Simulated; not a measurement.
# Optical spectrum of WSeS (model structure), level by level, part 2 of 2

Aim: to see which settings the spectrum of WSeS (model structure) depends on, and what each costs. The structure is a model built here, which may or may not match a known phase.

DFT, PBE, plane-wave PAW, default files, scalar-relativistic, independent-particle optical response without local fields.

So far. Step 4 (Uniaxial strain, x +4.0 %): The static polarisability goes from 7.15 to 7.55 Å, the least direct gap goes from 1.70 to 1.55 eV, the onset goes from 1.70 to 1.55 eV and the strongest peak, at 4.02 eV before, now lies at 2.69 eV (another peak of like height takes the lead), at 1.8 times the base run's time.

## Step 7: Functional LDA (continued)

Level of this step: DFT, LDA, plane-wave PAW, default files, scalar-relativistic, independent-particle optical response without local fields.

The absorbance of the free sheet has structure finer than the step of the table below, so its rows give means over 0.5 eV, whole bins alone (the curve runs from 0 to 15 eV). Peaks (eV: height): base run 3.05: 20.3, 4.00: 20.6, 5.35: 17.9, 6.40: 18.9, 7.05: 18.1, 8.20: 11.2, 10.90: 14.9; functional LDA 3.05: 20.9, 3.95: 20.2, 5.25: 18.5, 6.35: 18.8, 6.95: 18.1, 8.25: 11.5, 10.90: 14.8.

The runs together. Table of absorbance of the free sheet by photon energy; means over each step:

| photon energy (eV) | base run (%) | functional LDA (%) |
| --- | --- | --- |
| 1.0 | 0 | 0 |
| 1.5 | 0.545 | 0.660 |
| 2.0 | 4.24 | 4.25 |
| 2.5 | 11.8 | 12.3 |
| 3.0 | 17.2 | 17.8 |
| 3.5 | 14.8 | 15.5 |
| 4.0 | 18.5 | 18.6 |
| 4.5 | 16.5 | 16.5 |
| 5.0 | 13.8 | 14.5 |
| 5.5 | 16.6 | 16.5 |
| 6.0 | 15.0 | 15.2 |
| 6.5 | 16.3 | 16.0 |
| 7.0 | 14.9 | 14.0 |
| 7.5 | 8.64 | 9.10 |
| 8.0 | 10.5 | 10.5 |
| 8.5 | 9.14 | 8.96 |
| 9.0 | 9.96 | 10.4 |
| 9.5 | 11.5 | 11.7 |
| 10.0 | 12.2 | 11.6 |
| 10.5 | 13.2 | 13.4 |
| 11.0 | 13.8 | 13.2 |
| 11.5 | 11.7 | 11.4 |
| 12.0 | 10.5 | 9.97 |
| 12.5 | 10.8 | 10.6 |
| 13.0 | 9.42 | 9.15 |
| 13.5 | 7.84 | 7.55 |
| 14.0 | 7.85 | 7.67 |
| 14.5 | 7.33 | 7.15 |

The static polarisability goes from 7.15 to 7.32 Å, the least direct gap goes from 1.70 to 1.68 eV, the onset goes from 1.70 to 1.68 eV and the strongest peak goes from 4.02 to 3.06 eV, at about the same cost.

## Step 8: Coarser mesh, 9×9×1

A change of the response mesh tests the sum over the zone.

This step: DFT, PBE, plane-wave PAW, default files, scalar-relativistic, independent-particle optical response without local fields.

File input.yaml:

```yaml
crystal:
  lattice:
    - [3.2518854072, -2.8e-09, 0.0]
    - [-1.6259427011, 2.8162153742, 0.0]
    - [0.0, 0.0, 30.276815125]
  atoms:
    - { symbol: W, position: [0.0, 0.0, 0.3139007477] }
    - { symbol: Se, position: [0.3333333333, 0.6666666667, 0.3704825065] }
    - { symbol: S, position: [0.3333333333, 0.6666666667, 0.2631239351] }
  periodic: [true, true, false]
kpoints:
  mp_grid: { grid: [9, 9, 1] }
scf:
  occupations: { method: fixed }
hamiltonian:
  xc: pbe
  pseudopotentials: { kind: paw }
output:
  optics:
    e_range: [0, 15]
    de: 0.05
    sigma: 0.1
    nscf_kmesh: { grid: [9, 9, 1] }
    bands: { spectra_wanted_up_to: 15 }
```

Run with:

```
$ dft run input.yaml --threads 4 --pin off --max-ram 8192MiB --backend cpu --events-out ev --progress --plain --runs-dir out
```

Numbers of over 12 decimals in the logs are rounded to 6 here.

The program printed:

```text
[...]
Crystal: 3 atoms, lattice volume = 277.275 Å³
Basis set: ecut = 420 eV, 5525 PW (Γ)
Bands: 22, of which v1, the nominal top of the filled ones, is band 18 counted from 1 (17 counted from 0)
[...]
k-points: 12 of 81 (time reversal used)
[...]
SCF 1 converged in 13 iterations: F = -16758.018199 eV  dr2 = 1.19e-12
[...]
SCF converged after 13 iterations
Free energy (F): -16758.018199 eV
[...]
Fermi energy:    -5.423485 eV
[...]
(head of the table of spectra)
# eps_inf(xx yy zz) = 3.966087 3.966087 2.565424
# eps_inf_bands = all
# eps_inf_summed_bands(xx yy zz) = 3.953530 3.953530 2.553891
# eps_inf_completed(xx yy zz) = 3.966087 3.966087 2.565424
# k_sum = mesh_cells
# eps2_relative_error = 0.0010
# eps_inf_relative_error = 0.0038
# f_sum_n_eff(xx yy zz) = 22.387056 22.387056 22.595845 of n_electrons = 36.000000
# f_sum_n_eff_momentum_only(xx yy zz) = 21.437063 21.437063 21.611990
# n_bands = 69
# n_bands_set_by = photon_energy
# valid_up_to_ev = 21.877594
# evaluated_top_ev = 99.650000
# all_electron_strengths = true
# band_completion = completed
# lanczos_steps = 7
# wanted_up_to_ev = 15.000000
# change_inside_cells = 0.0005 (estimated)
```

Wall time 27 s (4 threads of Arm Neoverse V2, shared host); peak memory 1 GiB; 1.7 min of CPU time.

Read-outs, printed or worked out from the files:

| Quantity | Value |
| --- | --- |
| static polarisability along x | 7.146 Å |
| onset (0.5 % absorbance, or the direct gap if higher) | 1.699 eV |
| strongest absorbance peak | 4.020 eV |
| peak absorbance | 20.61 % |
| least direct gap on the mesh | 1.699 eV |
| bands summed | 69 |
| spectra valid up to | 21.88 eV |
| electrons in the f-sum | 22.39 |

The absorbance of the free sheet has structure finer than the step of the table below, so its rows give means over 0.5 eV, whole bins alone (the curve runs from 0 to 15 eV). Peaks (eV: height): base run 3.05: 20.3, 4.00: 20.6, 5.35: 17.9, 6.40: 18.9, 7.05: 18.1, 8.20: 11.2, 10.90: 14.9; coarser mesh, 9×9×1 3.05: 20.3, 4.00: 20.6, 5.35: 17.9, 6.40: 18.9, 7.05: 18.1, 8.20: 11.2, 10.90: 14.9.

The runs together. The absorbance of the free sheet by photon energy; means over each step:

| photon energy (eV) | base run (%) | coarser mesh, 9×9×1 (%) |
| --- | --- | --- |
| 1.0 | 0 | 0 |
| 1.5 | 0.545 | 0.545 |
| 2.0 | 4.24 | 4.24 |
| 2.5 | 11.8 | 11.8 |
| 3.0 | 17.2 | 17.2 |
| 3.5 | 14.8 | 14.8 |
| 4.0 | 18.5 | 18.5 |
| 4.5 | 16.5 | 16.5 |
| 5.0 | 13.8 | 13.8 |
| 5.5 | 16.6 | 16.6 |
| 6.0 | 15.0 | 15.0 |
| 6.5 | 16.3 | 16.3 |
| 7.0 | 14.9 | 14.9 |
| 7.5 | 8.64 | 8.63 |
| 8.0 | 10.5 | 10.5 |
| 8.5 | 9.14 | 9.14 |
| 9.0 | 9.96 | 9.96 |
| 9.5 | 11.5 | 11.5 |
| 10.0 | 12.2 | 12.2 |
| 10.5 | 13.2 | 13.2 |
| 11.0 | 13.8 | 13.8 |
| 11.5 | 11.7 | 11.7 |
| 12.0 | 10.5 | 10.5 |
| 12.5 | 10.8 | 10.8 |
| 13.0 | 9.42 | 9.42 |
| 13.5 | 7.84 | 7.83 |
| 14.0 | 7.85 | 7.85 |
| 14.5 | 7.33 | 7.33 |

The static polarisability stays at 7.15 Å, the least direct gap stays at 1.70 eV, the onset stays at 1.70 eV and the strongest peak stays at 4.02 eV, in 43 % of the base run's time.

## Step 9: Runs side by side

Missteps, static runs and runs along another axis are left out of this table.

Times are for 4 threads of Arm Neoverse V2, shared host. The series side by side:

| no. | run | strongest absorbance peak (eV) | static polarisability along x (Å) | onset (0.5 % absorbance, or the direct gap if higher) (eV) | time | memory (GiB) |
| --- | --- | --- | --- | --- | --- | --- |
| 1 | spectrum | 4.020 | 7.146 | 1.699 | 63 s | 1.4 |
| 2 | uniaxial strain, x +4.0 % | 2.690 | 7.554 | 1.550 | 1.9 min | 1.8 |
| 3 | spin-orbit coupling | 3.920 | 7.239 | 1.430 | 8.2 min | 3.0 |
| 4 | functional LDA | 3.064 | 7.318 | 1.682 | 60 s | 1.4 |
| 5 | coarser mesh, 9×9×1 | 4.020 | 7.146 | 1.699 | 27 s | 1.0 |

## Step 10: Summary of results

```json
{
  "static polarisability along x": "7.15 Å",
  "onset (0.5 % absorbance, or the direct gap if higher)": "1.70 eV",
  "strongest absorbance peak": "4.02 eV",
  "peak absorbance": "20.6 %"
}
```

**Reading.** The static polarisability, missteps apart, moves most in “uniaxial strain, x +4.0 %” (+6 %), “functional LDA” (+2 %) and “spin-orbit coupling” (+1 %). It changes by under 1 % in “coarser mesh, 9×9×1”. Lines 0.1 eV wide carry a tail of absorption under the direct gap, past the threshold already at 1.61 eV. Excitons and phonon-assisted transitions are missing, and so are local fields; PBE gaps are as a rule too small, which pulls the onset down and the polarisability up. In the base run ε includes the program's bounded estimate of what the bands above those summed add. Spin-orbit coupling is left out of the base run although heavy atoms are present. In the base run the cell is 30.3 Å high, and the in-plane polarisability is (ε − 1) times that height over 4π; a run in another cell uses its own height.

[Logs are printed without paths, hosts, clocks, repeated set-up lines and the standing remarks that a program may print on its own settings, such as how far it seeks lower states.]

[Hosts, paths, dates, database ids (printed as entryN), source tags and the programs' standing remarks are cut or masked in the printed files.]
